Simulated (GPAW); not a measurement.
# Se K ELNES/XANES of PdSeO3 (C2/m) from DFT

Aim: the near-edge shape at the Se K edge of PdSeO3 (C2/m), and what the core hole does to it.

Program: GPAW 26.7.0. Level of theory: X-ray absorption from dipole matrix elements to empty bands, plane-wave PAW LDA. Results are calculated unless marked as measured.

Most raw output is cut from this account.

### Step 1. Starting point

The structure is monoclinic, space group C2/m (No. 12). Conventional cell: a = 6.950 Å, b = 7.033 Å, c = 7.047 Å, α = 90.00°, β = 118.27°, γ = 90.00°. Pd has 4 O at 2.01 to 2.02 Å nearest. Nearest to Se lie 3 O at 1.69 to 1.80 Å. Nearest to O lie 1 Se at 1.69 Å and 1 Pd at 2.01 Å. O has 1 Se at 1.80 Å and 2 Pd at 2.02 Å nearest. Farther neighbours and most contacts between anions are not listed.

As a file:

```cif
data_structure
_symmetry_space_group_name_H-M 'P 1'
_symmetry_Int_Tables_number 1
_cell_length_a 4.9438
_cell_length_b 4.9438
_cell_length_c 7.0467
_cell_angle_alpha 109.445
_cell_angle_beta 109.445
_cell_angle_gamma 90.674
_cell_volume 151.68
loop_
_atom_site_label
_atom_site_type_symbol
_atom_site_fract_x
_atom_site_fract_y
_atom_site_fract_z
_atom_site_occupancy
Pd1 Pd 0.00000 0.50000 0.00000 1
Pd2 Pd 0.50000 0.00000 0.00000 1
Se3 Se 0.66597 0.66597 0.35288 1
Se4 Se 0.33403 0.33403 0.64712 1
O5 O 0.42956 0.04104 0.71354 1
O6 O 0.60901 0.60901 0.86548 1
O7 O 0.04104 0.42956 0.71354 1
O8 O 0.39099 0.39099 0.13452 1
O9 O 0.57044 0.95896 0.28646 1
O10 O 0.95896 0.57044 0.28646 1
```

### Step 2. The field without a hole

A plain self-consistent run shows whether there is a gap, which decides the set-up of the core-hole run.

scf.py reads:

```python
import numpy as np
from ase import Atoms
from ase.parallel import parprint, paropen
from gpaw import GPAW, PW, FermiDirac, Mixer, MixerDif, setup_paths
from gpaw.test import gen
setup_paths.insert(0, '.')
gen('Se', name='nch1s', xcname='LDA', corehole=(1, 0, 0), write_xml=True)
from gpaw.mpi import world
world.barrier()

atoms = Atoms('Pd2Se2O6',
    cell=[[3.47519524, -3.51633751, 0],
     [3.47519524, 3.51633751, 0],
     [-3.33719721, 0, 6.20642663]],
    scaled_positions=[[0, 0.5, 0],
     [0.5, 0, 0],
     [0.66597437, 0.66597437, 0.35287902],
     [0.33402563, 0.33402563, 0.64712098],
     [0.42956469, 0.04104452, 0.71353879],
     [0.60900899, 0.60900899, 0.86548311],
     [0.04104452, 0.42956469, 0.71353879],
     [0.39099101, 0.39099101, 0.13451689],
     [0.57043531, 0.95895548, 0.28646121],
     [0.95895548, 0.57043531, 0.28646121]],
    pbc=True)
atoms.calc = calc = GPAW(legacy_gpaw=True, mode=PW(500, force_complex_dtype=True), xc='LDA', setups={2: 'nch1s'},
    kpts={'size': (5, 5, 4), 'gamma': True}, occupations=FermiDirac(0.05),
    charge=0, mixer=Mixer(0.1, 5, 50), maxiter=150,
    convergence={'density': 0.0001, 'eigenstates': 1e-6}, txt='scf.txt')
energy = atoms.get_potential_energy() + calc.get_reference_energy()
ef = calc.get_fermi_level()
out = dict(energy=energy, fermi=ef, forces=atoms.get_forces().tolist())
parprint(f'all-electron energy {energy:.4f} eV, Fermi level {ef:.4f} eV')
ev = np.array([[calc.get_eigenvalues(k, s) for k in range(len(calc.get_ibz_k_points()))] for s in range(calc.get_number_of_spins())])
out['homo'], out['lumo'], out['counts'] = ev[ev < ef].max(), ev[ev > ef].min(), sorted(set((ev < ef).sum((0, 2)).tolist()))
out['filled'] = (ev[:, 0] < ef).sum(1).tolist()
import json
with paropen('out.json', 'w') as f:
    json.dump(out, f)
```

On the command line:

```console
OMP_NUM_THREADS=1 mpirun -n 4 gpaw python scf.py
```

The job ended after 60 s (4 MPI ranks of AMD EPYC 7R43, shared host; peak memory 0.27 GiB).

The mesh shows a gap of 0.58 eV, so the hole is first treated in a charged cell, without the excited electron.

### Step 3. Spectrum without a core hole, Se atom 3

This cheap baseline ignores the attraction of the hole: it shows the absorber's empty states as they are in the ground state. The data set with a hole of occupation 0 only carries the core orbital.

The absorber has 2 O at 1.69 Å and 1 O at 1.80 Å (distorted pyramidal, site symmetry m).

xas.py reads:

```python
import numpy as np
from ase import Atoms
from ase.parallel import parprint, paropen
from gpaw import GPAW, PW, FermiDirac, Mixer, MixerDif, setup_paths
from gpaw.test import gen
setup_paths.insert(0, '.')
gen('Se', name='nch1s', xcname='LDA', corehole=(1, 0, 0), write_xml=True)
from gpaw.mpi import world
world.barrier()

atoms = Atoms('Pd2Se2O6',
    cell=[[3.47519524, -3.51633751, 0],
     [3.47519524, 3.51633751, 0],
     [-3.33719721, 0, 6.20642663]],
    scaled_positions=[[0, 0.5, 0],
     [0.5, 0, 0],
     [0.66597437, 0.66597437, 0.35287902],
     [0.33402563, 0.33402563, 0.64712098],
     [0.42956469, 0.04104452, 0.71353879],
     [0.60900899, 0.60900899, 0.86548311],
     [0.04104452, 0.42956469, 0.71353879],
     [0.39099101, 0.39099101, 0.13451689],
     [0.57043531, 0.95895548, 0.28646121],
     [0.95895548, 0.57043531, 0.28646121]],
    pbc=True)
atoms.calc = calc = GPAW(legacy_gpaw=True, mode=PW(500, force_complex_dtype=True), xc='LDA', setups={2: 'nch1s'},
    kpts={'size': (5, 5, 4), 'gamma': True}, occupations=FermiDirac(0.02),
    charge=0, mixer=Mixer(0.1, 5, 50), maxiter=150,
    convergence={'density': 0.0001, 'eigenstates': 1e-6}, txt='scf.txt')
energy = atoms.get_potential_energy() + calc.get_reference_energy()
ef = calc.get_fermi_level()
out = dict(energy=energy, fermi=ef, forces=atoms.get_forces().tolist())
parprint(f'all-electron energy {energy:.4f} eV, Fermi level {ef:.4f} eV')
ev = np.array([[calc.get_eigenvalues(k, s) for k in range(len(calc.get_ibz_k_points()))] for s in range(calc.get_number_of_spins())])
out['homo'], out['lumo'], out['counts'] = ev[ev < ef].max(), ev[ev > ef].min(), sorted(set((ev < ef).sum((0, 2)).tolist()))
out['filled'] = (ev[:, 0] < ef).sum(1).tolist()

from ase.units import Ha
from gpaw.xas import dipole_matrix_elements
nb = int(calc.get_number_of_electrons() / 2) + 103
top, nb = nb, nb + 8 + nb // 12
nscf = calc.fixed_density(kpts={'size': (4, 4, 3), 'gamma': True}, nbands=nb,
    convergence={'bands': top, 'eigenstates': 5e-3}, maxiter=60, txt='nscf.txt')
cell = atoms.cell.array
ops = [cell.T @ U.T @ np.linalg.inv(cell.T) for U in nscf.wfs.kd.symmetry.op_scc]
filled = [40]  # bands filled in the ground state, by spin
E = np.arange(-25, 34, 0.1)
fwhm = np.interp(E, [4, 25], [2.33, 3.5])
Y, X, zero, highest = 0, 0, 1e9, 1e9
for spin in range(nscf.get_number_of_spins()):
    wfs = nscf.wfs
    mine = wfs.bd.get_slice()  # this rank's bands
    A = dipole_matrix_elements(wfs.setups[2])
    eps = np.zeros((wfs.kd.nibzkpts, nb))
    d = np.zeros((3, A.shape[1], wfs.kd.nibzkpts, nb), complex)
    for kpt in wfs.kpt_u:
        if kpt.s == spin and 2 in kpt.P_ani:
            eps[kpt.k, mine] = kpt.eps_n * Ha
            d[:, :, kpt.k, mine] = (kpt.weight * wfs.nspins / 2) ** 0.5 * np.inner(A, kpt.P_ani[2])
    world.sum(eps)
    world.sum(d)
    T = np.einsum('amkn,bmkn->abkn', d, d.conj()).real
    T = sum(np.einsum('ai,ijkn,bj->abkn', R, T, R) for R in ops) / len(ops)
    empty = np.ones_like(eps, bool) & (np.arange(nb) >= filled[spin])
    zero, highest = min(zero, eps[empty].min()), min(highest, eps[:, top - 1].min())
    lines = [(eps, T, empty)] if spin == 0 else lines + [(eps, T, empty)]
for eps, T, empty in lines:
    f = np.einsum('aakn->akn', T).reshape(3, -1)
    x = eps.ravel() - zero
    w = np.interp(x, E, fwhm) / 2.35482
    g = np.exp(-0.5 * ((E[:, None] - x) / w) ** 2) / (w * (2 * np.pi) ** 0.5)
    Y = Y + (f * empty.ravel()) @ g.T
    X = X + (f * ~empty.ravel()) @ g.T
out.update(E=E.round(2).tolist(), xas=Y.tolist(), xes=X.tolist(), zero=zero, valid=highest - zero, nk=len(eps), nb=nb)
for i in range(0, len(E), 10):
    parprint(f'{E[i]:7.2f}', *(f'{v:10.3e}' for v in Y[:, i]))
import json
with paropen('out.json', 'w') as f:
    json.dump(out, f)
```

On the command line:

```console
OMP_NUM_THREADS=1 mpirun -n 4 gpaw python xas.py
```

Run time: 84 s. Hardware: 4 MPI ranks; peak memory 0.38 GiB.

The Se K spectrum, Se atom 3, no core hole (energy from the lowest empty level; intensity scaled to a mean of 1 over the first 20 eV; polarised curves are means over the symmetry-equivalent atoms):

| E (eV) | isotropic | ε ∥ x | ε ∥ y | ε ∥ z |
| --- | --- | --- | --- | --- |
| -2.0 | 0.01 | 0.01 | 0.01 | 0.01 |
| -1.5 | 0.03 | 0.04 | 0.02 | 0.02 |
| -1.0 | 0.07 | 0.09 | 0.06 | 0.06 |
| -0.5 | 0.14 | 0.17 | 0.13 | 0.12 |
| 0.0 | 0.23 | 0.28 | 0.22 | 0.20 |
| 0.5 | 0.35 | 0.42 | 0.31 | 0.31 |
| 1.0 | 0.49 | 0.65 | 0.38 | 0.45 |
| 1.5 | 0.74 | 1.07 | 0.46 | 0.69 |
| 2.0 | 1.13 | 1.67 | 0.66 | 1.07 |
| 2.5 | 1.66 | 2.30 | 1.13 | 1.55 |
| 3.0 | 2.19 | 2.72 | 1.85 | 2.02 |
| 3.5 | 2.59 | 2.76 | 2.65 | 2.34 |
| 4.0 | 2.74 | 2.53 | 3.21 | 2.47 |
| 4.5 | 2.57 | 2.13 | 3.22 | 2.38 |
| 5.0 | 2.15 | 1.65 | 2.71 | 2.08 |
| 5.5 | 1.58 | 1.16 | 1.91 | 1.65 |
| 6.0 | 1.05 | 0.75 | 1.17 | 1.21 |
| 6.5 | 0.68 | 0.48 | 0.69 | 0.87 |
| 7.0 | 0.49 | 0.36 | 0.43 | 0.67 |
| 7.5 | 0.43 | 0.37 | 0.33 | 0.59 |
| 8.0 | 0.45 | 0.47 | 0.30 | 0.59 |
| 8.5 | 0.54 | 0.65 | 0.32 | 0.65 |
| 9.0 | 0.66 | 0.87 | 0.40 | 0.72 |
| 9.5 | 0.80 | 1.08 | 0.53 | 0.78 |
| 10.0 | 0.92 | 1.23 | 0.73 | 0.81 |
| 10.5 | 1.01 | 1.28 | 0.96 | 0.80 |
| 11.0 | 1.07 | 1.26 | 1.20 | 0.76 |
| 11.5 | 1.10 | 1.18 | 1.39 | 0.73 |
| 12.0 | 1.09 | 1.10 | 1.49 | 0.69 |
| 12.5 | 1.06 | 1.01 | 1.49 | 0.67 |
| 13.0 | 0.99 | 0.93 | 1.40 | 0.64 |
| 13.5 | 0.90 | 0.84 | 1.26 | 0.60 |
| 14.0 | 0.81 | 0.75 | 1.11 | 0.57 |
| 14.5 | 0.73 | 0.65 | 0.98 | 0.55 |
| 15.0 | 0.66 | 0.57 | 0.87 | 0.53 |
| 15.5 | 0.62 | 0.52 | 0.81 | 0.53 |
| 16.0 | 0.60 | 0.48 | 0.77 | 0.54 |
| 16.5 | 0.60 | 0.47 | 0.75 | 0.56 |
| 17.0 | 0.60 | 0.47 | 0.74 | 0.58 |
| 17.5 | 0.61 | 0.48 | 0.73 | 0.61 |
| 18.0 | 0.62 | 0.51 | 0.73 | 0.63 |
| 18.5 | 0.65 | 0.55 | 0.74 | 0.65 |
| 19.0 | 0.68 | 0.60 | 0.75 | 0.67 |
| 19.5 | 0.71 | 0.65 | 0.77 | 0.69 |
| 20.0 | 0.73 | 0.70 | 0.79 | 0.71 |
| 20.5 | 0.74 | 0.72 | 0.79 | 0.71 |
| 21.0 | 0.73 | 0.73 | 0.78 | 0.70 |
| 21.5 | 0.72 | 0.73 | 0.77 | 0.67 |
| 22.0 | 0.70 | 0.72 | 0.76 | 0.62 |
| 22.5 | 0.68 | 0.71 | 0.75 | 0.57 |
| 23.0 | 0.66 | 0.70 | 0.75 | 0.52 |
| 23.5 | 0.63 | 0.69 | 0.73 | 0.48 |
| 24.0 | 0.61 | 0.67 | 0.71 | 0.44 |
| 24.5 | 0.58 | 0.64 | 0.68 | 0.42 |
| 25.0 | 0.55 | 0.61 | 0.65 | 0.40 |
| 25.5 | 0.53 | 0.57 | 0.62 | 0.40 |
| 26.0 | 0.51 | 0.54 | 0.60 | 0.40 |
| 26.5 | 0.50 | 0.51 | 0.58 | 0.41 |
| 27.0 | 0.49 | 0.49 | 0.57 | 0.42 |
| 27.5 | 0.49 | 0.48 | 0.56 | 0.43 |
| 28.0 | 0.49 | 0.48 | 0.55 | 0.45 |
| 28.5 | 0.50 | 0.49 | 0.54 | 0.47 |
| 29.0 | 0.50 | 0.50 | 0.52 | 0.48 |
| 29.5 | 0.50 | 0.52 | 0.49 | 0.49 |
| 30.0 | 0.50 | 0.54 | 0.47 | 0.50 |
| 30.5 | 0.51 | 0.56 | 0.44 | 0.51 |
| 31.0 | 0.51 | 0.58 | 0.42 | 0.52 |
| 31.5 | 0.51 | 0.59 | 0.41 | 0.53 |
| 32.0 | 0.51 | 0.59 | 0.40 | 0.55 |

Main maxima below 30 eV (height): 4.0 eV (2.74), 11.6 eV (1.10) and 20.6 eV (0.74). A K edge sees empty p states on the absorber.

The same matrix elements for filled bands give the Se K emission of Se atom 3 (ground-state approximation; energy from the lowest empty level, largest value 1):

| E (eV) | emission |
| --- | --- |
| -24.00 | 0.00 |
| -23.25 | 0.02 |
| -22.50 | 0.03 |
| -21.75 | 0.05 |
| -21.00 | 0.09 |
| -20.25 | 0.16 |
| -19.50 | 0.22 |
| -18.75 | 0.17 |
| -18.00 | 0.07 |
| -17.25 | 0.02 |
| -16.50 | 0.00 |
| -15.75 | 0.00 |
| -15.00 | 0.00 |
| -14.25 | 0.00 |
| -13.50 | 0.01 |
| -12.75 | 0.01 |
| -12.00 | 0.01 |
| -11.25 | 0.01 |
| -10.50 | 0.04 |
| -9.75 | 0.18 |
| -9.00 | 0.50 |
| -8.25 | 0.87 |
| -7.50 | 1.00 |
| -6.75 | 0.85 |
| -6.00 | 0.62 |
| -5.25 | 0.46 |
| -4.50 | 0.39 |
| -3.75 | 0.38 |
| -3.00 | 0.34 |
| -2.25 | 0.28 |
| -1.50 | 0.20 |
| -0.75 | 0.11 |
| 0.00 | 0.04 |
| 0.75 | 0.01 |
| 1.50 | 0.00 |
| 2.25 | 0.00 |
| 3.00 | 0.00 |

Emission maxima: -19.4 eV (0.22) and -7.6 eV (1.00).

### Step 4. Reference energy of the cell

The photon energy needs a difference of total energies, so the cell and mesh of the coming hole run are first run without a hole.

scf.py: that of step 2 with these lines changed.

```diff
@@ -26,3 +26,3 @@
 atoms.calc = calc = GPAW(legacy_gpaw=True, mode=PW(500, force_complex_dtype=True), xc='LDA', setups={2: 'nch1s'},
-    kpts={'size': (5, 5, 4), 'gamma': True}, occupations=FermiDirac(0.05),
+    kpts={'size': (4, 4, 3), 'gamma': True}, occupations=FermiDirac(0.02),
     charge=0, mixer=Mixer(0.1, 5, 50), maxiter=150,
```

On the command line:

```console
OMP_NUM_THREADS=1 mpirun -n 4 gpaw python scf.py
```

The job ended after 29 s (4 MPI ranks; peak memory 0.25 GiB).

Reference energy: -418455.581 eV with the cores included.

### Step 5. Spectrum with FCH, Se atom 3

The holes are 4.9 Å apart. In GPAW the data set carries the hole's charge, so charge=0 means a charged cell and charge=-1 a neutral one. The excited electron is left out and a uniform background balances the charge. After the field has converged, empty bands are computed with the density fixed and the dipole matrix elements are summed.

xas.py: that of step 3 with these lines changed.

```diff
@@ -6,3 +6,3 @@
 setup_paths.insert(0, '.')
-gen('Se', name='nch1s', xcname='LDA', corehole=(1, 0, 0), write_xml=True)
+gen('Se', name='fch1s', xcname='LDA', corehole=(1, 0, 1), write_xml=True)
 from gpaw.mpi import world
@@ -25,4 +25,4 @@
     pbc=True)
-atoms.calc = calc = GPAW(legacy_gpaw=True, mode=PW(500, force_complex_dtype=True), xc='LDA', setups={2: 'nch1s'},
-    kpts={'size': (5, 5, 4), 'gamma': True}, occupations=FermiDirac(0.02),
+atoms.calc = calc = GPAW(legacy_gpaw=True, mode=PW(500, force_complex_dtype=True), xc='LDA', setups={2: 'fch1s'},
+    kpts={'size': (4, 4, 3), 'gamma': True}, occupations=FermiDirac(0.02),
     charge=0, mixer=Mixer(0.1, 5, 50), maxiter=150,
@@ -46,3 +46,3 @@
 filled = [40]  # bands filled in the ground state, by spin
-E = np.arange(-25, 34, 0.1)
+E = np.arange(-6, 34, 0.1)
 fwhm = np.interp(E, [4, 25], [2.33, 3.5])
```

On the command line:

```console
OMP_NUM_THREADS=1 mpirun -n 4 gpaw python xas.py
```

Wall time 77 s (4 MPI ranks); peak memory 0.36 GiB; 5.1 min of CPU time.

The Se K spectrum, Se atom 3, full core hole (charged cell) (energy from the lowest empty level; intensity scaled to a mean of 1 over the first 20 eV; polarised curves are means over the symmetry-equivalent atoms):

| E (eV) | isotropic | ε ∥ x | ε ∥ y | ε ∥ z |
| --- | --- | --- | --- | --- |
| -2.0 | 0.03 | 0.04 | 0.02 | 0.02 |
| -1.4 | 0.11 | 0.15 | 0.08 | 0.09 |
| -0.8 | 0.33 | 0.44 | 0.26 | 0.28 |
| -0.2 | 0.76 | 1.00 | 0.63 | 0.65 |
| 0.4 | 1.42 | 1.84 | 1.20 | 1.22 |
| 1.0 | 2.21 | 2.77 | 1.91 | 1.96 |
| 1.6 | 2.96 | 3.42 | 2.79 | 2.68 |
| 2.2 | 3.39 | 3.42 | 3.66 | 3.07 |
| 2.8 | 3.19 | 2.75 | 3.95 | 2.86 |
| 3.4 | 2.39 | 1.80 | 3.25 | 2.10 |
| 4.0 | 1.42 | 1.01 | 2.00 | 1.23 |
| 4.6 | 0.73 | 0.57 | 0.98 | 0.63 |
| 5.2 | 0.39 | 0.36 | 0.45 | 0.36 |
| 5.8 | 0.26 | 0.25 | 0.25 | 0.27 |
| 6.4 | 0.21 | 0.19 | 0.18 | 0.26 |
| 7.0 | 0.22 | 0.19 | 0.17 | 0.29 |
| 7.6 | 0.27 | 0.27 | 0.19 | 0.34 |
| 8.2 | 0.37 | 0.44 | 0.23 | 0.42 |
| 8.8 | 0.51 | 0.68 | 0.34 | 0.51 |
| 9.4 | 0.69 | 0.93 | 0.54 | 0.60 |
| 10.0 | 0.86 | 1.09 | 0.82 | 0.66 |
| 10.6 | 1.00 | 1.15 | 1.15 | 0.69 |
| 11.2 | 1.07 | 1.10 | 1.42 | 0.69 |
| 11.8 | 1.07 | 1.02 | 1.52 | 0.67 |
| 12.4 | 1.00 | 0.92 | 1.43 | 0.65 |
| 13.0 | 0.88 | 0.81 | 1.22 | 0.61 |
| 13.6 | 0.75 | 0.69 | 0.99 | 0.57 |
| 14.2 | 0.64 | 0.58 | 0.81 | 0.52 |
| 14.8 | 0.57 | 0.50 | 0.71 | 0.49 |
| 15.4 | 0.53 | 0.45 | 0.66 | 0.48 |
| 16.0 | 0.52 | 0.43 | 0.65 | 0.49 |
| 16.6 | 0.53 | 0.43 | 0.65 | 0.51 |
| 17.2 | 0.54 | 0.44 | 0.65 | 0.54 |
| 17.8 | 0.57 | 0.47 | 0.66 | 0.58 |
| 18.4 | 0.60 | 0.51 | 0.67 | 0.62 |
| 19.0 | 0.64 | 0.56 | 0.69 | 0.65 |
| 19.6 | 0.67 | 0.62 | 0.71 | 0.67 |
| 20.2 | 0.68 | 0.66 | 0.71 | 0.67 |
| 20.8 | 0.67 | 0.68 | 0.70 | 0.65 |
| 21.4 | 0.65 | 0.67 | 0.68 | 0.61 |
| 22.0 | 0.63 | 0.65 | 0.66 | 0.57 |
| 22.6 | 0.60 | 0.63 | 0.64 | 0.52 |
| 23.2 | 0.57 | 0.61 | 0.62 | 0.47 |
| 23.8 | 0.54 | 0.59 | 0.59 | 0.43 |
| 24.4 | 0.51 | 0.56 | 0.56 | 0.40 |
| 25.0 | 0.48 | 0.52 | 0.52 | 0.39 |
| 25.6 | 0.45 | 0.49 | 0.49 | 0.38 |
| 26.2 | 0.44 | 0.46 | 0.46 | 0.39 |
| 26.8 | 0.43 | 0.44 | 0.44 | 0.41 |
| 27.4 | 0.43 | 0.44 | 0.43 | 0.43 |
| 28.0 | 0.44 | 0.45 | 0.42 | 0.46 |
| 28.6 | 0.45 | 0.46 | 0.41 | 0.49 |
| 29.2 | 0.47 | 0.49 | 0.40 | 0.51 |
| 29.8 | 0.48 | 0.52 | 0.38 | 0.53 |
| 30.4 | 0.49 | 0.55 | 0.37 | 0.55 |
| 31.0 | 0.50 | 0.58 | 0.36 | 0.56 |
| 31.6 | 0.51 | 0.59 | 0.36 | 0.58 |

Main maxima below 30 eV (height): 2.4 eV (3.40), 11.6 eV (1.08) and 20.2 eV (0.68). 

### Step 6. Excitation energy, Se atom 3

With the excited electron kept in the cell the system stays neutral, and the energy difference is an excitation energy by itself. In a small cell that electron takes up a good share of the lowest empty band, or all of one, which shifts the value from the true onset.

Changed against the first core-hole run: core hole to XCH, with the smearing that suits a partly filled band.

scf.py: that of step 4 with these lines changed.

```diff
@@ -6,3 +6,3 @@
 setup_paths.insert(0, '.')
-gen('Se', name='nch1s', xcname='LDA', corehole=(1, 0, 0), write_xml=True)
+gen('Se', name='fch1s', xcname='LDA', corehole=(1, 0, 1), write_xml=True)
 from gpaw.mpi import world
@@ -25,5 +25,5 @@
     pbc=True)
-atoms.calc = calc = GPAW(legacy_gpaw=True, mode=PW(500, force_complex_dtype=True), xc='LDA', setups={2: 'nch1s'},
-    kpts={'size': (4, 4, 3), 'gamma': True}, occupations=FermiDirac(0.02),
-    charge=0, mixer=Mixer(0.1, 5, 50), maxiter=150,
+atoms.calc = calc = GPAW(legacy_gpaw=True, mode=PW(500, force_complex_dtype=True), xc='LDA', setups={2: 'fch1s'},
+    kpts={'size': (4, 4, 3), 'gamma': True}, occupations=FermiDirac(0.04),
+    charge=-1, mixer=Mixer(0.1, 5, 50), maxiter=150,
     convergence={'density': 0.0001, 'eigenstates': 1e-6}, txt='scf.txt')
```

On the command line:

```console
OMP_NUM_THREADS=1 mpirun -n 4 gpaw python scf.py
```

The job ended after 29 s (4 MPI ranks; peak memory 0.26 GiB; 1.9 min of CPU time).

(Part 1 of 2 ends here.)

[Logs are printed without paths, hosts, clocks, repeated set-up lines and the standing remarks that a program may print on its own settings, such as how far it seeks lower states.]

[Hosts, paths, dates, database ids (printed as entryN), source tags and the programs' standing remarks are cut or masked in the printed files.]

[Lists of maxima count a maximum above −3 eV only where it reaches 4 % of the highest in the window and stands out from its surroundings by 2 % of it (1.5 % where it reaches 55 %); shoulders and weaker maxima are passed over, and of the rest the first, up to two pre-edge ones and the few strongest are named.]
